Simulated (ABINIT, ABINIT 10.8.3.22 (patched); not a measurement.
## Ca2FeH6 (Fm-3m): changed settings of a GW run in ABINIT

A base run on Ca2FeH6 (Fm-3m), then changed inputs.

Calculated with ABINIT 10.8.3.22 (patched build); LDA and many-body steps on it, plane waves.

## Step 1: Starting point

It takes space group Fm-3m (No. 225, cubic). Conventional cell: a = 6.992 Å, b = 6.992 Å, c = 6.992 Å, α = 90.00°, β = 90.00°, γ = 90.00°. Nearest to Ca lie 12 H at 2.48 Å. Nearest to Fe lie 6 H at 1.59 Å. Nearest to H lie 1 Fe at 1.59 Å and 4 H at 2.25 Å and 4 Ca at 2.48 Å. Farther neighbours are not listed.

As a file:

```cif
data_structure
_symmetry_space_group_name_H-M 'Fm-3m'
_symmetry_Int_Tables_number 225
_cell_length_a 6.9922
_cell_length_b 6.9922
_cell_length_c 6.9922
_cell_angle_alpha 90.000
_cell_angle_beta 90.000
_cell_angle_gamma 90.000
_cell_volume 341.85
loop_
_atom_site_label
_atom_site_type_symbol
_atom_site_symmetry_multiplicity
_atom_site_Wyckoff_symbol
_atom_site_fract_x
_atom_site_fract_y
_atom_site_fract_z
_atom_site_occupancy
Ca1 Ca 8 c 0.25000 0.75000 0.75000 1
Fe1 Fe 4 a 0.00000 0.00000 0.00000 1
H1 H 24 e 0.22803 0.00000 0.00000 1
```

The cell and positions are those that the Materials Project relaxed with its own functionals (PBE, PBE+U or r2SCAN), kept fixed.

## Step 2: Screening, 2×2×2 mesh, 77 bands, screening to 114.3 eV

This step: ABINIT 10.8.3.22 (patched build); RPA screening on LDA, plane waves, norm-conserving pseudopotentials.

The RPA dielectric matrix is built and inverted for each q.

File run.abi:

```
acell 3*1.0 Angstrom
rprim 
  0.000000000000 3.496077550000 3.496077550000
  3.496077550000 0.000000000000 3.496077550000
  3.496077550000 3.496077550000 0.000000000000
ntypat 3
znucl 20 26 1
natom 9
typat 1 1 2 3 3 3 3 3 3
xred 
  0.250000000000 0.250000000000 0.250000000000
  0.750000000000 0.750000000000 0.750000000000
  0.000000000000 0.000000000000 0.000000000000
  0.771967350000 0.228032650000 0.228032650000
  0.228032650000 0.771967350000 0.771967350000
  0.228032650000 0.771967350000 0.228032650000
  0.771967350000 0.228032650000 0.771967350000
  0.228032650000 0.228032650000 0.771967350000
  0.771967350000 0.771967350000 0.228032650000
pp_dirpath "pseudos"
pseudos "Ca.upf, Fe.upf, H.upf"
ecut 39
ngkpt 2 2 2
nshiftk 1
shiftk 0 0 0
kptopt 1
chksymbreak 0
istwfk *1
occopt 1
irdwfk 1
optdriver 3
nband 77
ecuteps 4.2
inclvkb 2
awtr 1
symchi 1
indata_prefix "in"
outdata_prefix "out"
tmpdata_prefix "tmp"
```

On the command line:

```bash
$ abinit run.abi > log
```

The log of the run:

```text
.Version 10.8.3.22 of ABINIT. v10.8.2 released Aug 2026.

 Symmetries : space group Fm -3 m (#225); Bravais cF (face-center cubic)
[... echo of the input left out ...]
== DATASET  1 ==================================================================
-   mpi_nproc: 1, omp_nthreads: -1 (-1 if OMP is not activated)

--- !DatasetInfo
iteration_state: {dtset: 1, }
dimensions: {natom: 9, nkpt: 3, mband: 77, nsppol: 1, nspinor: 1, nspden: 1, mpw: 6754, }
cutoff_energies: {ecut:  39.0, pawecutdg:  -1.0, }
electrons: {nelect:   4.20000000E+01, charge:   0.00000000E+00, occopt:   1.00000000E+00, tsmear:   1.00000000E-02, }

 SCREENING: Calculation of the susceptibility and dielectric matrices

 Based on a program developped by R.W. Godby, V. Olevano, G. Onida, and L. Reining.
 Incorporated in ABINIT by V. Olevano, G.-M. Rignanese, and M. Torrent.
.Using double precision arithmetic ; gwpc =  8

[... cell and pseudopotentials left out ...]
--------------------------------------------------------------------------------

 ==== K-mesh for the wavefunctions ====
 Number of points in the irreducible wedge :     3
[... list of points left out ...]
 Together with 48 symmetry operations and time-reversal symmetry
 yields     8 points in the full Brillouin Zone.

 ==== Q-mesh for the screening function ====
 Number of points in the irreducible wedge :     3
[... list of points left out ...]
 Together with 48 symmetry operations and time-reversal symmetry
 yields     8 points in the full Brillouin Zone.

 setmesh: FFT mesh size selected  =    36x   36x   36
          total number of points  =        46656

 vcoul_init : cutoff-mode = AUXILIARY_FUNCTION
 q-points for optical limit:   1
     1)      0.000010    0.000020    0.000030

- screening: taking advantage of time-reversal symmetry
- Maximum band index for partially occupied states nbvw = 21
- Remaining bands to be divided among processors   nbcw = 56
- Number of bands treated by each node ~56

 Number of electrons calculated from density =   42.0000; Expected =   42.0000
 average of density, n =  0.072825
 r_s =    1.4855
 omega_plasma =   26.0313 [eV]

 calculating chi0 at frequencies [eV] :
  1    0.000000E+00    0.000000E+00
  2    0.000000E+00    2.603127E+01

--------------------------------------------------------------------------------
  q-point number  1        q = ( 0.000000, 0.000000, 0.000000) [r.l.u.]
--------------------------------------------------------------------------------
[... chi0 elements left out ...]
 For q-point:  0.000010 0.000020 0.000030
  dielectric constant =   5.0480
  dielectric constant without local fields =   5.9171

  Average fulfillment of the sum rule on Im[epsilon] for q-point    1 :     44.52  [%]
[... wings left out ...]
  q-point number  2        q = ( 0.500000, 0.000000, 0.000000) [r.l.u.]
--------------------------------------------------------------------------------
[... chi0 elements left out ...]
  Average fulfillment of the sum rule on Im[epsilon] for q-point    2 :     51.26  [%]

 [... 1 further q-points ...]
```

Run time: 27 s. Hardware: 1 MPI rank of Arm Neoverse V1, shared host; peak memory 0.33 GiB.

Numbers from this step:

- ε∞ with local fields, on this mesh, along the program's q direction: 5.048
- the same without local fields: 5.917
- plasma frequency: 26.03 eV
- plane waves in the screening matrix: 259

Local fields lower ε∞ by 15 %. On a Γ-centred mesh this coarse the value itself is usually too large, while a short band sum pulls it down.

## Step 3: Base

The self-energy is evaluated for the states that the input lists, and the levels follow from it, in one-shot runs by the linearised quasiparticle equation.

This step: G0W0 on LDA, plane waves, norm-conserving pseudopotentials.

run.abi, as its differences from that of step 2:

```diff
@@ -30,8 +30,17 @@
 irdwfk 1
-optdriver 3
+optdriver 4
 nband 77
+gwcalctyp 0
+ecutsigx 39
+symsigma 1
+nkptgw 2
+kptgw 
+  0.5000000000 0.5000000000 0.0000000000
+  0.0000000000 0.0000000000 0.0000000000
+bdgw 
+  20 23
+  19 23
 ecuteps 4.2
-inclvkb 2
-awtr 1
-symchi 1
+irdscr 1
+ppmodel 1
 indata_prefix "in"
```

On the command line:

```bash
$ abinit run.abi > log
```

The log of the run:

```text
.Version 10.8.3.22 of ABINIT. v10.8.2 released Aug 2026.

 Symmetries : space group Fm -3 m (#225); Bravais cF (face-center cubic)
[... echo of the input left out ...]
== DATASET  1 ==================================================================
-   mpi_nproc: 1, omp_nthreads: -1 (-1 if OMP is not activated)

--- !DatasetInfo
iteration_state: {dtset: 1, }
dimensions: {natom: 9, nkpt: 3, mband: 77, nsppol: 1, nspinor: 1, nspden: 1, mpw: 6754, }
cutoff_energies: {ecut:  39.0, pawecutdg:  -1.0, }
electrons: {nelect:   4.20000000E+01, charge:   0.00000000E+00, occopt:   1.00000000E+00, tsmear:   1.00000000E-02, }

 SIGMA: Calculation of the GW corrections

 Based on a program developped by R.W. Godby, V. Olevano, G. Onida, and L. Reining.
 Incorporated in ABINIT by V. Olevano, G.-M. Rignanese, and M. Torrent.
.Using double precision arithmetic ; gwpc =  8

[... cell and pseudopotentials left out ...]
--------------------------------------------------------------------------------

 ==== K-mesh for the wavefunctions ====
 Number of points in the irreducible wedge :     3
[... list of points left out ...]
 Together with 48 symmetry operations and time-reversal symmetry
 yields     8 points in the full Brillouin Zone.

 ==== Q-mesh for screening function ====
 Number of points in the irreducible wedge :     3
[... list of points left out ...]
 Together with 48 symmetry operations and time-reversal symmetry
 yields     8 points in the full Brillouin Zone.

 vcoul_init : cutoff-mode = AUXILIARY_FUNCTION
 q-points for optical limit:   1
     1)      0.000010    0.000020    0.000030
 setmesh: FFT mesh size selected  =    54x   54x   54
          total number of points  =       157464

 Number of electrons calculated from density =   42.0000; Expected =   42.0000
 average of density, n =  0.072825
 r_s =    1.4855
 omega_plasma =   26.0313 [eV]

 === KS Band Gaps ===
  >>>> For spin  1
   Minimum direct gap =   1.2148 [eV], located at k-point      :   0.5000  0.5000  0.0000
   Fundamental gap    =   1.2148 [eV], Top of valence bands at :   0.5000  0.5000  0.0000
                                       Bottom of conduction at :   0.5000  0.5000  0.0000
 SIGMA fundamental parameters:
 PLASMON POLE MODEL  1
 number of plane-waves for SigmaX                 6735
 number of plane-waves for SigmaC and W            259
 number of plane-waves for wavefunctions          6735
 number of bands                                    77
 number of independent spin polarizations            1
 number of spinorial components                      1
 number of k-points in IBZ                           3
 number of q-points in IBZ                           3
 number of symmetry operations                      48
 number of k-points in BZ                            8
 number of q-points in BZ                            8
 number of frequencies for dSigma/dE                 9
 frequency step for dSigma/dE [eV]                0.25
 number of omega for Sigma on real axis              0
 max omega for Sigma on real axis  [eV]           0.00
 zcut for avoiding poles [eV]                     0.10

 EPSILON^-1 parameters (SCR file):
 dimension of the eps^-1 matrix on file            259
 dimension of the eps^-1 matrix used               259
 number of plane-waves for wavefunctions          6735
 number of bands                                    77
 number of q-points in IBZ                           3
 number of frequencies                               2
 number of real frequencies                          1
 number of imag frequencies                          1

 matrix elements of self-energy operator (all in [eV])

 Perturbative Calculation

--- !SelfEnergy_ee
iteration_state: {dtset: 1, }
kpoint     : [   0.500,    0.500,    0.000, ]
spin       : 1
KS_gap     :    1.215
QP_gap     :    2.328
Delta_QP_KS:    1.113
data: !SigmaeeData |
     Band     E0 <VxcDFT>   SigX SigC(E0)      Z dSigC/dE  Sig(E)    E-E0       E
       20   4.782 -24.523 -29.139   5.674   0.720  -0.389 -23.761   0.762   5.543
       21   4.782 -24.523 -29.139   5.674   0.720  -0.389 -23.761   0.762   5.543
       22   5.997 -20.625 -14.561  -3.625   0.769  -0.301 -18.750   1.875   7.872
       23   7.631 -12.800  -6.297  -3.877   0.822  -0.217 -10.642   2.158   9.789

--- !SelfEnergy_ee
iteration_state: {dtset: 1, }
kpoint     : [   0.000,    0.000,    0.000, ]
spin       : 1
KS_gap     :    2.759
QP_gap     :    4.207
Delta_QP_KS:    1.448
data: !SigmaeeData |
     Band     E0 <VxcDFT>   SigX SigC(E0)      Z dSigC/dE  Sig(E)    E-E0       E
       19   4.716 -24.137 -28.835   5.660   0.720  -0.389 -23.445   0.693   5.409
       20   4.716 -24.137 -28.835   5.660   0.720  -0.389 -23.445   0.693   5.409
       21   4.716 -24.137 -28.835   5.660   0.720  -0.389 -23.445   0.693   5.409
       22   7.475 -19.325 -12.293  -4.263   0.773  -0.294 -17.184   2.141   9.616
       23   7.475 -19.325 -12.293  -4.263   0.773  -0.294 -17.184   2.141   9.616

== END DATASET(S) ==============================================================
================================================================================

 -outvars: echo values of variables after computation  --------
           etotal      0.0000000000E+00
            nband          77
             nkpt           3
          spgroup         225
 [... the other variables as echoed above ...]

 Calculation completed.
```

Wall time 13 s (1 MPI rank); peak memory 0.34 GiB.

Numbers from this step:

| Quantity | Value |
| --- | --- |
| G0W0 gap on the points computed | 2.329 eV |
| starting gap on the mesh | 1.215 eV |
| k of the valence top | 0.5, 0.5, 0 |
| k of the conduction bottom | 0.5, 0.5, 0 |
| Z at the valence top | 0.72 |
| Z at the conduction bottom | 0.769 |
| least direct G0W0 gap on the computed points | 2.329 eV |

The gap on the mesh goes from 1.21 eV to 2.33 eV, a correction of +1.11 eV.

## Step 4: Contour deformation on a plasmon-pole file

run.abi, as its differences from that of step 3:

```diff
@@ -32,3 +32,3 @@
 nband 77
-gwcalctyp 0
+gwcalctyp 2
 ecutsigx 39
@@ -44,3 +44,2 @@
 irdscr 1
-ppmodel 1
 indata_prefix "in"
```

On the command line:

```bash
$ abinit run.abi > log
```

The log of the run:

```text
.Version 10.8.3.22 of ABINIT. v10.8.2 released Aug 2026.

 Symmetries : space group Fm -3 m (#225); Bravais cF (face-center cubic)
================================================================================
 Values of the parameters that define the memory need of the present run
     intxc =       0    ionmov =       0      iscf =       7    lmnmax =       6
     lnmax =       6     mgfft =      54  mpssoang =       3    mqgrid =    3001
     natom =       9  nloc_mem =       1    nspden =       1   nspinor =       1
    nsppol =       1      nsym =      48    n1xccc =    2501    ntypat =       3
    occopt =       1   xclevel =       1
-    mband =          77        mffmem =           1         mkmem =           3
       mpw =        6754          nfft =      157464          nkpt =           3
================================================================================
  Rough estimation (10% accuracy) of disk space for files :
================================================================================

--------------------------------------------------------------------------------
------------- Echo of variables that govern the present computation ------------
--------------------------------------------------------------------------------
 -outvars: echo values of preprocessed input variables --------
            acell      1.8897261259E+00  1.8897261259E+00  1.8897261259E+00 Bohr

             bdgw          20      23      19      23
      chksymbreak           0
             ecut      3.90000000E+01 Hartree
          ecuteps      4.20000000E+00 Hartree
         ecutsigx      3.90000000E+01 Hartree
          ecutwfn      3.90000000E+01 Hartree
-          fftalg         112
        gwcalctyp           2
           irdscr           1
[...]
1)      0.000010    0.000020    0.000030
 setmesh: FFT mesh size selected  =    54x   54x   54
          total number of points  =       157464

 Number of electrons calculated from density =   42.0000; Expected =   42.0000
 average of density, n =  0.072825
 r_s =    1.4855
 omega_plasma =   26.0313 [eV]

 === KS Band Gaps ===
  >>>> For spin  1
   Minimum direct gap =   1.2148 [eV], located at k-point      :   0.5000  0.5000  0.0000
   Fundamental gap    =   1.2148 [eV], Top of valence bands at :   0.5000  0.5000  0.0000
                                       Bottom of conduction at :   0.5000  0.5000  0.0000
 SIGMA fundamental parameters:
 CONTOUR DEFORMATION
 number of plane-waves for SigmaX                 6735
 number of plane-waves for SigmaC and W            259
 number of plane-waves for wavefunctions          6735
 number of bands                                    77
 number of independent spin polarizations            1
 number of spinorial components                      1
 number of k-points in IBZ                           3
 number of q-points in IBZ                           3
 number of symmetry operations                      48
 number of k-points in BZ                            8
 number of q-points in BZ                            8
 number of frequencies for dSigma/dE                 9
 frequency step for dSigma/dE [eV]                0.25
 number of omega for Sigma on real axis              0
 max omega for Sigma on real axis  [eV]           0.00
 zcut for avoiding poles [eV]                     0.10

 EPSILON^-1 parameters (SCR file):
 dimension of the eps^-1 matrix on file            259
 dimension of the eps^-1 matrix used               259
 number of plane-waves for wavefunctions          6735
 number of bands                                    77
 number of q-points in IBZ                           3
 number of frequencies                               2
 number of real frequencies                          1
 number of imag frequencies                          1

 matrix elements of self-energy operator (all in [eV])

 Perturbative Calculation

--- !ERROR
message: |
    Fatal error

--- from the log ---
Fatal error
```

It took 5 s on 1 MPI rank; peak memory 0.34 GiB.

The run stopped with an error after 5 s.

The fault put into this input: contour deformation on a plasmon-pole file.

## Step 5: The runs together

Times are wall times on 1 MPI rank of Arm Neoverse V1, shared host, good to a factor of about two. A run's time includes the screening step that it read.

```tsv
run	mesh	bands	screening cutoff (eV)	DFT gap (eV)	gap on the mesh (eV)	direct (eV)	ε∞ used	time
base	2×2×2	77	114.3	1.215	2.329	2.329	5.05	40 s
```

## Step 6: Results

```
base         : 2.329 eV
known limits : not at the basis limit; no spin polarisation; d states lean on the start; coarse k mesh
```

In words: Bands and cutoff are finite, so the gap is not at the basis limit. The miss can reach some tenths of an eV and take either sign; the mesh is an error of its own. In the G0W0 run levels were corrected at 2 k points alone, so a gap called «on the mesh» is the least over those, and an edge elsewhere would be missed. The 2×2×2 mesh is coarse for this cell, which bears on the long-range parts of exchange and screening. The runs have no spin polarisation. For a closed low-spin shell that is the natural state; where a d or f shell is open it is a constraint, and the gap is then not the crystal's own. With d states at the gap, one-shot GW leans hard on its start.

[Paths, hosts, dates, memory and timing lines, banners, echoed tables and standing remarks are left out of the program output.]

[Logs are printed without paths, hosts, clocks, repeated set-up lines and the standing remarks that a program may print on its own settings, such as how far it seeks lower states.]

[Runs of the session that timed out or met a known fault of the program may be left out.]

[Hosts, paths, dates, database ids (printed as entryN), source tags and the programs' standing remarks are cut or masked in the printed files.]

[G0W0 gaps are taken among the corrected bands and points alone; a level outside them can change the order at an edge.]

[Where the unnamed code stands beside ABINIT at settings called matched, ABINIT's density can come from a denser mesh and the files from another edition; pairs whose starting gaps differed by over 0.03 eV were left out, so agreement reads better than it is.]
